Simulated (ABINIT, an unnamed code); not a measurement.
# F (C2/c): G0W0 on several meshes in ABINIT

How does the mesh move the gap of F (C2/c)?

Main program and level: ABINIT 10.8.3; LDA and many-body steps on it, plane waves.

## Step 1: Starting point

It takes space group C2/c (No. 15, monoclinic). Conventional cell: a = 5.113 Å, b = 3.168 Å, c = 6.622 Å, α = 90.00°, β = 94.87°, γ = 90.00°. Nearest to F lie 1 F at 1.41 Å.

The cell and positions are those that the Materials Project relaxed with its own functionals (PBE, PBE+U or r2SCAN), kept fixed.

## Step 2: Empty states on the mesh, 4×4×2 mesh, 108 bands

This step: ABINIT 10.8.3; DFT, LDA, plane waves, norm-conserving pseudopotentials.

The sums over transitions need many empty states on a uniform mesh; this step solves for them.

The input, run.abi:

```
acell 3*1.0 Angstrom
rprim 
  2.556322424600 -1.584027248600 -0.000000000000
  2.556322424600 1.584027248600 -0.000000000000
  -0.562110604000 -0.000000000000 6.597708898900
ntypat 1
znucl 9
natom 4
typat 1 1 1 1
xred 
  0.595832880000 0.915335970000 0.597955500000
  0.084664030000 0.404167120000 0.902044500000
  0.404167120000 0.084664030000 0.402044500000
  0.915335970000 0.595832880000 0.097955500000
pp_dirpath "pseudos"
pseudos "F.upf"
ecut 36
ngkpt 4 4 2
nshiftk 1
shiftk 0 0 0
kptopt 1
chksymbreak 0
irdden 1
istwfk *1
nband 108
prtvol 0
optdriver 6
gwr_task "HDIAGO"
paral_kgb 0
occopt 1
indata_prefix "in"
outdata_prefix "out"
tmpdata_prefix "tmp"
```

The run is started by

```console
> OMP_NUM_THREADS=1 mpirun -n 4 abinit run.abi > log
```

Numbers of over 12 decimals in the logs are rounded to 6 here.

Log:

```text
.Version 10.8.3 of ABINIT. v10.8.2 released Aug 2026.

 Symmetries : space group C2/c (# 15); Bravais mC (1-face-center monocl.)
[... echo of the input left out ...]
== DATASET  1 ==================================================================
-   mpi_nproc: 4, omp_nthreads: 1 (-1 if OMP is not activated)

--- !DatasetInfo
iteration_state: {dtset: 1, }
dimensions: {natom: 4, nkpt: 14, mband: 108, nsppol: 1, nspinor: 1, nspden: 1, mpw: 3742, }
cutoff_energies: {ecut:  36.0, pawecutdg:  -1.0, }
[...]
Direct band gap semiconductor
 Fundamental gap:     2.348 (eV)
   VBM:    -4.080 (eV) at k: [ 0.0000E+00,  0.0000E+00,  0.0000E+00]
   CBM:    -1.732 (eV) at k: [ 0.0000E+00,  0.0000E+00,  0.0000E+00]
 Direct gap:         2.348 (eV) at k: [ 0.0000E+00,  0.0000E+00,  0.0000E+00]

== END DATASET(S) ==============================================================
================================================================================

 -outvars: echo values of variables after computation  --------
           etotal      0.0000000000E+00
            nband         108
             nkpt          14
          spgroup          15
 [... the other variables as echoed above ...]

 Calculation completed.
```

Run time: 3.4 min. Hardware: 4 MPI ranks of Arm Neoverse N1, shared host; peak memory 3.2 GiB.

Numbers from this step:

* gap: 2.348 eV
* k of the valence top: 0, 0, 0
* k of the conduction bottom: 0, 0, 0
* least direct gap: 2.348 eV
* k points computed: 14
* lowest point of the top converged band, above the valence top: 77.6368 eV

On this mesh the gap is 2.348 eV.

The density comes from a self-consistent run that is not shown.

## Step 3: Screening, 4×4×2 mesh, 49 bands, screening to 114.3 eV

The RPA dielectric matrix is built and inverted for each q.

This step: RPA screening on LDA, plane waves, norm-conserving pseudopotentials.

Edit run.abi of step 2 so:

```diff
@@ -22,10 +22,11 @@
 chksymbreak 0
-irdden 1
 istwfk *1
-nband 108
-prtvol 0
-optdriver 6
-gwr_task "HDIAGO"
-paral_kgb 0
 occopt 1
+irdwfk 1
+optdriver 3
+nband 49
+ecuteps 4.2
+inclvkb 2
+awtr 1
+symchi 1
 indata_prefix "in"
```

Log:

```text
.Version 10.8.3 of ABINIT. v10.8.2 released Aug 2026.

 Symmetries : space group C2/c (# 15); Bravais mC (1-face-center monocl.)
[... echo of the input left out ...]
== DATASET  1 ==================================================================
-   mpi_nproc: 4, omp_nthreads: 1 (-1 if OMP is not activated)

--- !DatasetInfo
iteration_state: {dtset: 1, }
dimensions: {natom: 4, nkpt: 14, mband: 49, nsppol: 1, nspinor: 1, nspden: 1, mpw: 3742, }
cutoff_energies: {ecut:  36.0, pawecutdg:  -1.0, }
electrons: {nelect:   2.80000000E+01, charge:   0.00000000E+00, occopt:   1.00000000E+00, tsmear:   1.00000000E-02, }

 SCREENING: Calculation of the susceptibility and dielectric matrices

 Based on a program developped by R.W. Godby, V. Olevano, G. Onida, and L. Reining.
 Incorporated in ABINIT by V. Olevano, G.-M. Rignanese, and M. Torrent.
.Using double precision arithmetic ; gwpc =  8

[... cell and pseudopotentials left out ...]
--------------------------------------------------------------------------------

 ==== K-mesh for the wavefunctions ====
 Number of points in the irreducible wedge :    14
[... list of points left out ...]
 Together with  4 symmetry operations and time-reversal symmetry
 yields    32 points in the full Brillouin Zone.

 ==== Q-mesh for the screening function ====
 Number of points in the irreducible wedge :    14
[... list of points left out ...]
 Together with  4 symmetry operations and time-reversal symmetry
 yields    32 points in the full Brillouin Zone.

 setmesh: FFT mesh size selected  =    24x   24x   48
          total number of points  =        27648

 vcoul_init : cutoff-mode = AUXILIARY_FUNCTION
 q-points for optical limit:   1
     1)      0.000010    0.000020    0.000030

- screening: taking advantage of time-reversal symmetry
- Maximum band index for partially occupied states nbvw = 14
- Remaining bands to be divided among processors   nbcw = 35
- Number of bands treated by each node ~8

 Number of electrons calculated from density =   28.0000; Expected =   28.0000
 average of density, n =  0.077653
 r_s =    1.4541
 omega_plasma =   26.8804 [eV]

 calculating chi0 at frequencies [eV] :
  1    0.000000E+00    0.000000E+00
  2    0.000000E+00    2.688039E+01

--------------------------------------------------------------------------------
  q-point number  1        q = ( 0.000000, 0.000000, 0.000000) [r.l.u.]
--------------------------------------------------------------------------------
[... chi0 elements left out ...]
 For q-point:  0.000010 0.000020 0.000030
  dielectric constant =   2.0594
  dielectric constant without local fields =   2.3471

  Average fulfillment of the sum rule on Im[epsilon] for q-point    1 :     36.56  [%]
[... wings left out ...]
  q-point number  2        q = ( 0.250000, 0.000000, 0.000000) [r.l.u.]
--------------------------------------------------------------------------------
[... chi0 elements left out ...]
  Average fulfillment of the sum rule on Im[epsilon] for q-point    2 :     40.13  [%]

 [... 12 further q-points ...]
```

Wall time 38 s (4 MPI ranks); peak memory 0.92 GiB; 2.5 min of CPU time.

This step gave:

```
ε∞ with local fields, on this mesh, along the program's q direction : 2.059
the same without local fields                                       : 2.347
plasma frequency                                                    : 26.88 eV
plane waves in the screening matrix                                 : 155
```

Local fields lower ε∞ by 12 %. On a Γ-centred mesh this coarse the value itself is usually too large, while a short band sum pulls it down.

## Step 4: 4×4×2

The self-energy is evaluated for the states that the input lists, and the levels follow from it, in one-shot runs by the linearised quasiparticle equation.

This step: G0W0 on LDA, plane waves, norm-conserving pseudopotentials.

Edit run.abi of step 3 so:

```diff
@@ -25,8 +25,15 @@
 irdwfk 1
-optdriver 3
+optdriver 4
 nband 49
+gwcalctyp 0
+ecutsigx 36
+symsigma 1
+nkptgw 1
+kptgw 
+  0.0000000000 0.0000000000 0.0000000000
+bdgw 
+  13 16
 ecuteps 4.2
-inclvkb 2
-awtr 1
-symchi 1
+irdscr 1
+ppmodel 1
 indata_prefix "in"
```

Log:

```text
.Version 10.8.3 of ABINIT. v10.8.2 released Aug 2026.

 Symmetries : space group C2/c (# 15); Bravais mC (1-face-center monocl.)
[... echo of the input left out ...]
== DATASET  1 ==================================================================
-   mpi_nproc: 4, omp_nthreads: 1 (-1 if OMP is not activated)

--- !DatasetInfo
iteration_state: {dtset: 1, }
dimensions: {natom: 4, nkpt: 14, mband: 49, nsppol: 1, nspinor: 1, nspden: 1, mpw: 3742, }
cutoff_energies: {ecut:  36.0, pawecutdg:  -1.0, }
electrons: {nelect:   2.80000000E+01, charge:   0.00000000E+00, occopt:   1.00000000E+00, tsmear:   1.00000000E-02, }

 SIGMA: Calculation of the GW corrections

 Based on a program developped by R.W. Godby, V. Olevano, G. Onida, and L. Reining.
 Incorporated in ABINIT by V. Olevano, G.-M. Rignanese, and M. Torrent.
.Using double precision arithmetic ; gwpc =  8

[... cell and pseudopotentials left out ...]
--------------------------------------------------------------------------------

 ==== K-mesh for the wavefunctions ====
 Number of points in the irreducible wedge :    14
[... list of points left out ...]
 Together with  4 symmetry operations and time-reversal symmetry
 yields    32 points in the full Brillouin Zone.

 ==== Q-mesh for screening function ====
 Number of points in the irreducible wedge :    14
[... list of points left out ...]
 Together with  4 symmetry operations and time-reversal symmetry
 yields    32 points in the full Brillouin Zone.

 vcoul_init : cutoff-mode = AUXILIARY_FUNCTION
 q-points for optical limit:   1
     1)      0.000010    0.000020    0.000030
 setmesh: FFT mesh size selected  =    32x   32x   72
          total number of points  =        73728

 Number of electrons calculated from density =   28.0000; Expected =   28.0000
 average of density, n =  0.077653
 r_s =    1.4541
 omega_plasma =   26.8804 [eV]

 === KS Band Gaps ===
  >>>> For spin  1
   Minimum direct gap =   2.3481 [eV], located at k-point      :   0.0000  0.0000  0.0000
   Fundamental gap    =   2.3481 [eV], Top of valence bands at :   0.0000  0.0000  0.0000
                                       Bottom of conduction at :   0.0000  0.0000  0.0000
 SIGMA fundamental parameters:
 PLASMON POLE MODEL  1
 number of plane-waves for SigmaX                 3701
 number of plane-waves for SigmaC and W            155
 number of plane-waves for wavefunctions          3701
 number of bands                                    49
 number of independent spin polarizations            1
 number of spinorial components                      1
 number of k-points in IBZ                          14
 number of q-points in IBZ                          14
 number of symmetry operations                       4
 number of k-points in BZ                           32
 number of q-points in BZ                           32
 number of frequencies for dSigma/dE                 9
 frequency step for dSigma/dE [eV]                0.25
 number of omega for Sigma on real axis              0
 max omega for Sigma on real axis  [eV]           0.00
 zcut for avoiding poles [eV]                     0.10

 EPSILON^-1 parameters (SCR file):
 dimension of the eps^-1 matrix on file            155
 dimension of the eps^-1 matrix used               155
 number of plane-waves for wavefunctions          3701
 number of bands                                    49
 number of q-points in IBZ                          14
 number of frequencies                               2
 number of real frequencies                          1
 number of imag frequencies                          1

 matrix elements of self-energy operator (all in [eV])

 Perturbative Calculation

--- !SelfEnergy_ee
iteration_state: {dtset: 1, }
kpoint     : [   0.000,    0.000,    0.000, ]
spin       : 1
KS_gap     :    2.348
QP_gap     :    8.274
Delta_QP_KS:    5.926
data: !SigmaeeData |
     Band     E0 <VxcDFT>   SigX SigC(E0)      Z dSigC/dE  Sig(E)    E-E0       E
       13  -4.139 -23.575 -32.236   5.727   0.794  -0.260 -25.904  -2.329  -6.468
       14  -4.080 -23.618 -32.282   5.725   0.794  -0.259 -25.953  -2.334  -6.415
       15  -1.732 -22.265 -15.379  -2.430   0.806  -0.241 -18.673   3.591   1.859
       16  -0.609 -24.172 -16.310  -2.840   0.788  -0.269 -20.214   3.958   3.349

== END DATASET(S) ==============================================================
================================================================================

 -outvars: echo values of variables after computation  --------
           etotal      0.0000000000E+00
            nband          49
             nkpt          14
          spgroup          15
 [... the other variables as echoed above ...]

 Calculation completed.
```

Wall time 4.3 s (4 MPI ranks); peak memory 0.61 GiB; 17 s of CPU time.

This step gave:

- G0W0 gap on the points computed: 8.274 eV
- starting gap on the mesh: 2.348 eV
- k of the valence top: 0, 0, 0
- k of the conduction bottom: 0, 0, 0
- Z at the valence top: 0.794
- Z at the conduction bottom: 0.806
- least direct G0W0 gap on the computed points: 8.274 eV

The gap on the mesh goes from 2.35 eV to 8.27 eV, a correction of +5.93 eV.

## Step 5: Empty states on the mesh, 4×4×1 mesh, 53 bands

This step: DFT, LDA, plane waves, norm-conserving pseudopotentials.

Edit run.abi of step 4 so:

```diff
@@ -17,3 +17,3 @@
 ecut 36
-ngkpt 4 4 2
+ngkpt 4 4 1
 nshiftk 1
@@ -22,18 +22,10 @@
 chksymbreak 0
+iscf -2
+irdden 1
 istwfk *1
-occopt 1
-irdwfk 1
-optdriver 4
-nband 49
-gwcalctyp 0
-ecutsigx 36
-symsigma 1
-nkptgw 1
-kptgw 
-  0.0000000000 0.0000000000 0.0000000000
-bdgw 
-  13 16
-ecuteps 4.2
-irdscr 1
-ppmodel 1
+nband 53
+nbdbuf 4
+tolwfr 1e-09
+nstep 60
+prtvol 0
 indata_prefix "in"
```

Log:

```text
.Version 10.8.3 of ABINIT. v10.8.2 released Aug 2026.

 Symmetries : space group C2/c (# 15); Bravais mC (1-face-center monocl.)
[... echo of the input left out ...]
== DATASET  1 ==================================================================
-   mpi_nproc: 4, omp_nthreads: 1 (-1 if OMP is not activated)

--- !DatasetInfo
iteration_state: {dtset: 1, }
dimensions: {natom: 4, nkpt: 7, mband: 53, nsppol: 1, nspinor: 1, nspden: 1, mpw: 3730, }
cutoff_energies: {ecut:  36.0, pawecutdg:  -1.0, }
[...]
0.97374    0.97463    1.01032    1.04313    1.08986    1.14225    1.15152    1.15349
   1.22402    1.23567    1.25763    1.28536    1.32295    1.32819    1.39050    1.43466
   1.53526    1.53831    1.57279    1.60668    1.66637
 prteigrs : prtvol=0 or 1, do not print more k-points.

== END DATASET(S) ==============================================================
================================================================================

 -outvars: echo values of variables after computation  --------
            nband          53
             nkpt           7
          spgroup          15
 [... the other variables as echoed above ...]

 Calculation completed.
```

Elapsed: 9.6 s, on 4 MPI ranks; peak memory 0.27 GiB.

Numbers from this step:

```
gap                                                           : 2.348 eV
k of the valence top                                          : 0, 0, 0
k of the conduction bottom                                    : 0, 0, 0
least direct gap                                              : 2.348 eV
k points computed                                             : 7
lowest point of the top converged band, above the valence top : 44.62 eV
```

On this mesh the gap is 2.348 eV.

## Step 6: Screening, 4×4×1 mesh, 49 bands, screening to 114.3 eV

This step: RPA screening on LDA, plane waves, norm-conserving pseudopotentials.

Edit run.abi of step 5 so:

```diff
@@ -22,10 +22,11 @@
 chksymbreak 0
-iscf -2
-irdden 1
 istwfk *1
-nband 53
-nbdbuf 4
-tolwfr 1e-09
-nstep 60
-prtvol 0
+occopt 1
+irdwfk 1
+optdriver 3
+nband 49
+ecuteps 4.2
+inclvkb 2
+awtr 1
+symchi 1
 indata_prefix "in"
```

Log:

```text
.Version 10.8.3 of ABINIT. v10.8.2 released Aug 2026.

 Symmetries : space group C2/c (# 15); Bravais mC (1-face-center monocl.)
[... echo of the input left out ...]
== DATASET  1 ==================================================================
-   mpi_nproc: 4, omp_nthreads: 1 (-1 if OMP is not activated)

--- !DatasetInfo
iteration_state: {dtset: 1, }
dimensions: {natom: 4, nkpt: 7, mband: 49, nsppol: 1, nspinor: 1, nspden: 1, mpw: 3730, }
cutoff_energies: {ecut:  36.0, pawecutdg:  -1.0, }
electrons: {nelect:   2.80000000E+01, charge:   0.00000000E+00, occopt:   1.00000000E+00, tsmear:   1.00000000E-02, }

 SCREENING: Calculation of the susceptibility and dielectric matrices

 Based on a program developped by R.W. Godby, V. Olevano, G. Onida, and L. Reining.
 Incorporated in ABINIT by V. Olevano, G.-M. Rignanese, and M. Torrent.
.Using double precision arithmetic ; gwpc =  8

[... cell and pseudopotentials left out ...]
--------------------------------------------------------------------------------

 ==== K-mesh for the wavefunctions ====
 Number of points in the irreducible wedge :     7
[... list of points left out ...]
 Together with  4 symmetry operations and time-reversal symmetry
 yields    16 points in the full Brillouin Zone.

 ==== Q-mesh for the screening function ====
 Number of points in the irreducible wedge :     7
[... list of points left out ...]
 Together with  4 symmetry operations and time-reversal symmetry
 yields    16 points in the full Brillouin Zone.

 setmesh: FFT mesh size selected  =    24x   24x   48
          total number of points  =        27648

 vcoul_init : cutoff-mode = AUXILIARY_FUNCTION
 q-points for optical limit:   1
     1)      0.000010    0.000020    0.000030

- screening: taking advantage of time-reversal symmetry
- Maximum band index for partially occupied states nbvw = 14
- Remaining bands to be divided among processors   nbcw = 35
- Number of bands treated by each node ~8

 Number of electrons calculated from density =   28.0000; Expected =   28.0000
 average of density, n =  0.077653
 r_s =    1.4541
 omega_plasma =   26.8804 [eV]

 calculating chi0 at frequencies [eV] :
  1    0.000000E+00    0.000000E+00
  2    0.000000E+00    2.688039E+01

--------------------------------------------------------------------------------
  q-point number  1        q = ( 0.000000, 0.000000, 0.000000) [r.l.u.]
--------------------------------------------------------------------------------
[... chi0 elements left out ...]
 For q-point:  0.000010 0.000020 0.000030
  dielectric constant =   1.9503
  dielectric constant without local fields =   2.2369

  Average fulfillment of the sum rule on Im[epsilon] for q-point    1 :     36.85  [%]
[... wings left out ...]
  q-point number  2        q = ( 0.250000, 0.000000, 0.000000) [r.l.u.]
--------------------------------------------------------------------------------
[... chi0 elements left out ...]
  Average fulfillment of the sum rule on Im[epsilon] for q-point    2 :     40.41  [%]

 [... 5 further q-points ...]
```

The job ended after 12 s (4 MPI ranks; peak memory 0.61 GiB).

Numbers from this step:

```yaml
eps_infinity_with_local_fields_on_this_mesh_along_the_program_s_q_direction: 1.950
the_same_without_local_fields: 2.237
plasma_frequency: 26.88 eV
plane_waves_in_the_screening_matrix: 155
```

(Continued in part 2 of 2.)

[Paths, hosts, dates, memory and timing lines, banners, echoed tables and standing remarks are left out of the program output.]

[Logs are printed without paths, hosts, clocks, repeated set-up lines and the standing remarks that a program may print on its own settings, such as how far it seeks lower states.]

[Runs of the session that timed out or met a known fault of the program may be left out.]

[Hosts, paths, dates, database ids (printed as entryN), source tags and the programs' standing remarks are cut or masked in the printed files.]

[G0W0 gaps are taken among the corrected bands and points alone; a level outside them can change the order at an edge.]

[Where the unnamed code stands beside ABINIT at settings called matched, ABINIT's density can come from a denser mesh and the files from another edition; pairs whose starting gaps differed by over 0.03 eV were left out, so agreement reads better than it is.]
